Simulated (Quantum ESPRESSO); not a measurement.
# Cu3N: valence-band photoemission, part 10 of 20

What would valence photoemission of Cu3N look like, and what sets its shape?

Quantum ESPRESSO 7.5; DFT, PBEsol, plane waves, ultrasoft GBRV pseudopotentials, scalar-relativistic (the session's first sound run).

So far. Step 6 (With a Hubbard U: self-consistent run): The run ends at a pressure of 1.62 GPa. Step 10 (With LDA: self-consistent run): The run ends at a pressure of -7.97 GPa.

The database entry behind the starting cell differs from later determinations by our own check (0.1 to 0.3 % short, probably kX units), so it need not match the best structure at ambient conditions.

**11. With LDA: levels for the DOS**

Level of this step: DFT, LDA, plane waves, ultrasoft GBRV pseudopotentials, scalar-relativistic (Quantum ESPRESSO).

The levels for the density of states are solved on the fixed potential, without another SCF cycle.

Contents of nscf.in:

```
&control
  calculation = 'nscf'
  prefix = 'pes'
  outdir = './tmp'
  pseudo_dir = './pp'
  verbosity = 'high'
/
&system
  ibrav = 0
  nat = 4
  ntyp = 3
  ecutwfc = 40.0
  ecutrho = 200.0
  occupations = 'smearing'
  nbnd = 44
  smearing = 'fd'
  degauss = 0.00147
  nspin = 2
  starting_magnetization(1) = 0.032
  starting_magnetization(2) = -0.032
/
&electrons
  conv_thr = 2.4e-08
  mixing_beta = 0.3
  electron_maxstep = 120
  diago_full_acc = .true.
/
ATOMIC_SPECIES
Cu 63.5460 cu_lda_v1.2.uspp.F.UPF
Cu1 63.5460 cu_lda_v1.2.uspp.F.UPF
N 14.0070 n_lda_v1.2.uspp.F.UPF
CELL_PARAMETERS angstrom
 3.807000000 0.000000000 0.000000000
 0.000000000 3.807000000 0.000000000
 0.000000000 0.000000000 3.807000000
ATOMIC_POSITIONS crystal
Cu 0.000000000 0.000000000 0.500000000
Cu1 0.000000000 0.500000000 0.000000000
Cu 0.500000000 0.000000000 0.000000000
N 0.000000000 0.000000000 0.000000000
K_POINTS automatic
10 10 10 0 0 0
```

On the command line:

```console
$ OMP_NUM_THREADS=1 mpirun -n 4 pw.x -nk 4 -in nscf.in > nscf.out
```

The program printed:

```text
[banner, memory and clock lines left out]
Program PWSCF v.7.5 starts

          URL

     Atomic positions and unit cell read from directory:
     ./tmp/pes.save/

     Message from routine setup:
     using ibrav=0 with symmetry is DISCOURAGED, use correct ibrav instead

     G-vector sticks info

     bravais-lattice index     =            0
     lattice parameter (alat)  =       7.1942  a.u.
     unit-cell volume          =     372.3447 (a.u.)^3
     number of atoms/cell      =            4
     number of atomic types    =            3
     number of electrons       =        62.00
     number of Kohn-Sham states=           44
     kinetic-energy cutoff     =      40.0000  Ry
     charge density cutoff     =     200.0000  Ry
     Exchange-correlation= SLA  PZ   NOGX NOGC
                           (   1   1   0   0   0   0   0)

     celldm(1)=   7.194187  celldm(2)=   0.000000  celldm(3)=   0.000000
     celldm(4)=   0.000000  celldm(5)=   0.000000  celldm(6)=   0.000000

     crystal axes: (cart. coord. in units of alat)
               a(1) = (   1.000000   0.000000   0.000000 )
               a(2) = (   0.000000   1.000000   0.000000 )
               a(3) = (   0.000000   0.000000   1.000000 )

     reciprocal axes: (cart. coord. in units 2 pi/alat)
               b(1) = (  1.000000  0.000000  0.000000 )
               b(2) = (  0.000000  1.000000  0.000000 )
               b(3) = (  0.000000  0.000000  1.000000 )

     PseudoPot. # 1 for Cu read from file:
     ./pp/cu_lda_v1.2.uspp.F.UPF
     Pseudo is Ultrasoft + core correction, Zval = 19.0
     Generated by new atomic code, or converted to UPF format
     Using radial grid of  867 points,  6 beta functions with:
                l(1) =   0
                l(2) =   0
                l(3) =   1
                l(4) =   1
                l(5) =   2
                l(6) =   2
     Q(r) pseudized with  8 coefficients,  rinner =    1.150   1.150   1.150
                                                       1.150   1.150

     PseudoPot. # 2 for Cu read from file:
     ./pp/cu_lda_v1.2.uspp.F.UPF
     Pseudo is Ultrasoft + core correction, Zval = 19.0
     Generated by new atomic code, or converted to UPF format
     Using radial grid of  867 points,  6 beta functions with:
                l(1) =   0
                l(2) =   0
                l(3) =   1
                l(4) =   1
                l(5) =   2
                l(6) =   2
     Q(r) pseudized with  8 coefficients,  rinner =    1.150   1.150   1.150
                                                       1.150   1.150

     PseudoPot. # 3 for N  read from file:
     ./pp/n_lda_v1.2.uspp.F.UPF
     Pseudo is Ultrasoft + core correction, Zval =  5.0
     Generated by new atomic code, or converted to UPF format
     Using radial grid of  729 points,  4 beta functions with:
                l(1) =   0
                l(2) =   0
                l(3) =   1
                l(4) =   1
     Q(r) pseudized with  8 coefficients,  rinner =    0.900   0.900   0.900

     atomic species   valence    mass     pseudopotential
     Cu               19.00    63.54600     Cu( 1.00)
     Cu1              19.00    63.54600     Cu( 1.00)
     N                 5.00    14.00700     N ( 1.00)

     Starting magnetic structure
     atomic species   magnetization
     Cu              0.032
     Cu1            -0.032
     N               0.000

     16 Sym. Ops., with inversion, found

                                    s                        frac. trans.

      isym =  1     identity

 cryst.   s( 1) = (     1          0          0      )
                  (     0          1          0      )
                  (     0          0          1      )

 cart.    s( 1) = (  1.0000000  0.0000000  0.0000000 )
                  (  0.0000000  1.0000000  0.0000000 )
                  (  0.0000000  0.0000000  1.0000000 )

      isym =  2     180 deg rotation - cart. axis [0,0,1]

 cryst.   s( 2) = (    -1          0          0      )
                  (     0         -1          0      )
                  (     0          0          1      )

 cart.    s( 2) = ( -1.0000000  0.0000000  0.0000000 )
                  (  0.0000000 -1.0000000  0.0000000 )
                  (  0.0000000  0.0000000  1.0000000 )

      isym =  3     180 deg rotation - cart. axis [0,1,0]

 cryst.   s( 3) = (    -1          0          0      )
                  (     0          1          0      )
                  (     0          0         -1      )

 cart.    s( 3) = ( -1.0000000  0.0000000  0.0000000 )
                  (  0.0000000  1.0000000  0.0000000 )
                  (  0.0000000  0.0000000 -1.0000000 )

      isym =  4     180 deg rotation - cart. axis [1,0,0]

 cryst.   s( 4) = (     1          0          0      )
                  (     0         -1          0      )
                  (     0          0         -1      )

 cart.    s( 4) = (  1.0000000  0.0000000  0.0000000 )
                  (  0.0000000 -1.0000000  0.0000000 )
                  (  0.0000000  0.0000000 -1.0000000 )

      isym =  5     180 deg rotation - cart. axis [1,0,1]

 cryst.   s( 5) = (     0          0          1      )
[...]
cart.    s( 5) = (  0.0000000  0.0000000  1.0000000 )
[...]
isym =  6     180 deg rotation - cart. axis [-1,0,1]

 cryst.   s( 6) = (     0          0         -1      )
[...]
cart.    s( 6) = (  0.0000000  0.0000000 -1.0000000 )
[...]
isym =  7      90 deg rotation - cart. axis [0,1,0]

 cryst.   s( 7) = (     0          0         -1      )
[...]
cart.    s( 7) = (  0.0000000  0.0000000  1.0000000 )
[...]
isym =  8      90 deg rotation - cart. axis [0,-1,0]

 cryst.   s( 8) = (     0          0          1      )
[...]
cart.    s( 8) = (  0.0000000  0.0000000 -1.0000000 )
[...]
isym =  9     inversion

 cryst.   s( 9) = (    -1          0          0      )
[...]
cart.    s( 9) = ( -1.0000000  0.0000000  0.0000000 )
[...]
isym = 10     inv. 180 deg rotation - cart. axis [0,0,1]

 cryst.   s(10) = (     1          0          0      )
[...]
cart.    s(10) = (  1.0000000  0.0000000  0.0000000 )
[...]
isym = 11     inv. 180 deg rotation - cart. axis [0,1,0]

 cryst.   s(11) = (     1          0          0      )
[...]
cart.    s(11) = (  1.0000000  0.0000000  0.0000000 )
[...]
isym = 12     inv. 180 deg rotation - cart. axis [1,0,0]

 cryst.   s(12) = (    -1          0          0      )
[...]
-101.3138-101.3108-101.3086 -59.3515 -59.3511 -59.3509 -59.0747 -59.0724
[...]
24.6578  26.8713  27.3523  28.1762

     occupation numbers
[...]
0.0000   0.0000   0.0000   0.0000

          k = 0.0000 0.0000-0.5000 (  1622 PWs)   bands (ev):

  -101.3134-101.3112-101.3086 -59.3514 -59.3510 -59.3507 -59.0749 -59.0722
[...]
24.0329  27.0931  28.1983  28.1983

     occupation numbers
[...]
0.0000   0.0000   0.0000   0.0000

          k = 0.0000 0.1000 0.1000 (  1601 PWs)   bands (ev):

  -101.3155-101.3090-101.3087 -59.3537 -59.3521 -59.3499 -59.0742 -59.0729
[...]
23.6303  25.8940  26.3775  27.0922

     occupation numbers
[...]
0.0000   0.0000   0.0000   0.0000

          k = 0.0000 0.1000 0.2000 (  1593 PWs)   bands (ev):

  -101.3151-101.3094-101.3087 -59.3552 -59.3519 -59.3479 -59.0755 -59.0728
[...]
24.1967  25.9032  26.7545  27.9214

     occupation numbers
[...]
0.0000   0.0000   0.0000   0.0000

          k = 0.0000 0.1000 0.3000 (  1584 PWs)   bands (ev):

  -101.3144-101.3100-101.3087 -59.3562 -59.3516 -59.3462 -59.0768 -59.0726
[...]
occupation numbers
[...]
k = 0.0000 0.1000 0.4000 (  1590 PWs)   bands (ev):

  -101.3137-101.3108-101.3087 -59.3568 -59.3514 -59.3451 -59.0777 -59.0724
[...]
occupation numbers
[...]
k = 0.0000 0.1000-0.5000 (  1584 PWs)   bands (ev):

  -101.3132-101.3112-101.3087 -59.3570 -59.3513 -59.3447 -59.0780 -59.0724
[...]
occupation numbers
[...]
k = 0.0000 0.2000 0.2000 (  1588 PWs)   bands (ev):

  -101.3147-101.3095-101.3090 -59.3582 -59.3517 -59.3444 -59.0781 -59.0727
[...]
occupation numbers
[...]
k = 0.0000 0.2000 0.3000 (  1587 PWs)   bands (ev):

  -101.3140-101.3101-101.3090 -59.3605 -59.3514 -59.3416 -59.0804 -59.0725
[...]
occupation numbers
[...]
k = 0.0000 0.2000 0.4000 (  1599 PWs)   bands (ev):

  -101.3133-101.3108-101.3090 -59.3620 -59.3512 -59.3397 -59.0819 -59.0723
[...]
occupation numbers
[...]
k = 0.0000 0.2000-0.5000 (  1586 PWs)   bands (ev):

  -101.3129-101.3112-101.3090 -59.3625 -59.3511 -59.3390 -59.0824 -59.0724
[...]
occupation numbers
[...]
k = 0.0000 0.3000 0.3000 (  1604 PWs)   bands (ev):

  -101.3135-101.3102-101.3095 -59.3639 -59.3511 -59.3378 -59.0834 -59.0724
[...]
occupation numbers
[...]
k = 0.0000 0.3000 0.4000 (  1594 PWs)   bands (ev):

[...]
k = 0.0000 0.3000-0.5000 (  1592 PWs)   bands (ev):

[...]
k = 0.0000 0.4000 0.4000 (  1594 PWs)   bands (ev):

[...]
k = 0.0000 0.4000-0.5000 (  1604 PWs)   bands (ev):

[...]
k = 0.0000-0.5000-0.5000 (  1596 PWs)   bands (ev):

[...]
k = 0.1000 0.1000 0.1000 (  1611 PWs)   bands (ev):

[...]
k = 0.1000 0.1000-0.5000 (  1594 PWs)   bands (ev):

[...]
k = 0.1000 0.2000-0.5000 (  1586 PWs)   bands (ev):

[...]
k = 0.1000 0.3000-0.5000 (  1600 PWs)   bands (ev):

[...]
k = 0.1000 0.4000-0.5000 (  1596 PWs)   bands (ev):

[...]
k = 0.1000-0.5000-0.5000 (  1600 PWs)   bands (ev):

[...]
k = 0.2000 0.2000-0.5000 (  1582 PWs)   bands (ev):

[...]
k = 0.2000 0.3000-0.5000 (  1588 PWs)   bands (ev):

[...]
k = 0.2000 0.4000-0.5000 (  1588 PWs)   bands (ev):

[...]
k = 0.2000-0.5000-0.5000 (  1592 PWs)   bands (ev):

[...]
k = 0.3000 0.3000-0.5000 (  1596 PWs)   bands (ev):

[...]
k = 0.3000 0.4000-0.5000 (  1592 PWs)   bands (ev):

[...]
k = 0.3000-0.5000-0.5000 (  1592 PWs)   bands (ev):

[...]
k = 0.4000 0.4000-0.5000 (  1586 PWs)   bands (ev):

[...]
k = 0.4000-0.5000-0.5000 (  1596 PWs)   bands (ev):

[...]
k =-0.5000-0.5000-0.5000 (  1568 PWs)   bands (ev):

[...]
k = 0.0000-0.5000 0.0000 (  1622 PWs)   bands (ev):

[...]
[... cut ...]
  1.0000   1.0000   1.0000
[...]
k = 0.0000 0.4000-0.5000 (  1604 PWs)   bands (ev):

[...]
k = 0.0000-0.5000-0.5000 (  1596 PWs)   bands (ev):

[...]
k = 0.1000 0.1000-0.5000 (  1594 PWs)   bands (ev):

[...]
k = 0.1000 0.2000 0.3000 (  1588 PWs)   bands (ev):

[...]
k = 0.1000 0.2000 0.4000 (  1588 PWs)   bands (ev):

[...]
k = 0.1000 0.2000-0.5000 (  1586 PWs)   bands (ev):

[...]
k = 0.1000 0.3000 0.3000 (  1593 PWs)   bands (ev):

[...]
k = 0.1000 0.3000 0.4000 (  1586 PWs)   bands (ev):

[...]
occupation numbers
[...]
k = 0.1000 0.3000-0.5000 (  1600 PWs)   bands (ev):

  -101.3123-101.3112-101.3096 -59.3700 -59.3476 -59.3344 -59.0861 -59.0775
[...]
occupation numbers
[...]
k = 0.1000 0.4000 0.4000 (  1593 PWs)   bands (ev):

  -101.3122-101.3108-101.3101 -59.3719 -59.3475 -59.3325 -59.0876 -59.0773
[...]
occupation numbers
[...]
k = 0.1000 0.4000-0.5000 (  1596 PWs)   bands (ev):

  -101.3117-101.3112-101.3102 -59.3728 -59.3474 -59.3315 -59.0884 -59.0776
[...]
occupation numbers
[...]
k = 0.1000-0.5000-0.5000 (  1600 PWs)   bands (ev):

  -101.3112-101.3112-101.3107 -59.3738 -59.3473 -59.3305 -59.0893 -59.0776
[...]
24.0235  24.1908  26.7142  26.7225

     occupation numbers
[...]
0.0000   0.0000   0.0000   0.0000

          k = 0.2000 0.2000 0.2000 (  1583 PWs)   bands (ev):

  -101.3142-101.3096-101.3093 -59.3650 -59.3444 -59.3442 -59.0791 -59.0772
[...]
24.3081  25.2772  27.3768  27.3768

     occupation numbers
[...]
0.0000   0.0000   0.0000   0.0000

          k = 0.2000 0.2000 0.3000 (  1591 PWs)   bands (ev):

  -101.3136-101.3101-101.3094 -59.3683 -59.3441 -59.3406 -59.0811 -59.0794
[...]
24.1624  25.4923  27.3518  27.8931

     occupation numbers
[...]
0.0000   0.0000   0.0000   0.0000

          k = 0.2000 0.2000 0.4000 (  1588 PWs)   bands (ev):

  -101.3129-101.3108-101.3094 -59.3704 -59.3439 -59.3381 -59.0826 -59.0809
[...]
23.4977  25.6652  26.7145  28.2813

     occupation numbers
     1.0000   1.0000   1.0000   1.0000   1.0000   1.0000   1.0000   1.0000
     1.0000   1.0000   1.0000   1.0000   1.0000   1.0000   1.0000   1.0000
     1.0000   1.0000   1.0000   1.0000   1.0000   1.0000   1.0000   1.0000
     1.0000   1.0000   1.0000   1.0000   1.0000   1.0000   1.0000   0.0000
     0.0000   0.0000   0.0000   0.0000   0.0000   0.0000   0.0000   0.0000
     0.0000   0.0000   0.0000   0.0000

          k = 0.2000 0.2000-0.5000 (  1582 PWs)   bands (ev):

  -101.3125-101.3112-101.3094 -59.3711 -59.3439 -59.3372 -59.0832 -59.0814
   -59.0776 -59.0658 -59.0630 -59.0613  -5.5701   2.7175   3.8303   3.8931
     6.9030   6.9966   7.0857   7.1501   7.2670   7.6344   7.6390   7.6443
     7.8911   7.9876   8.1514   8.2994   8.4384   9.0710   9.7994  13.148
```

Run time: 40 s. Hardware: 4 MPI ranks of Intel Xeon Platinum 8488C (Sapphire Rapids), shared host; 2.7 min of CPU time.

Numbers from this step:

```
Fermi energy : 10.50 eV
```

(Part 10 of 20 ends here.)

[Logs are printed without paths, hosts, clocks, repeated set-up lines and the standing remarks that a program may print on its own settings, such as how far it seeks lower states.]

[Hosts, paths, dates, database ids (printed as entryN), source tags and the programs' standing remarks are cut or masked in the printed files.]

[Maps of the electrostatic potential energy from the unnamed code leave out the sawtooth potential of an applied field or a dipole correction, so their vacuum need not be flat; work functions include it.]

[Peak lists hold at most the 14 tallest peaks of each spectrum; further lines can be left out.]
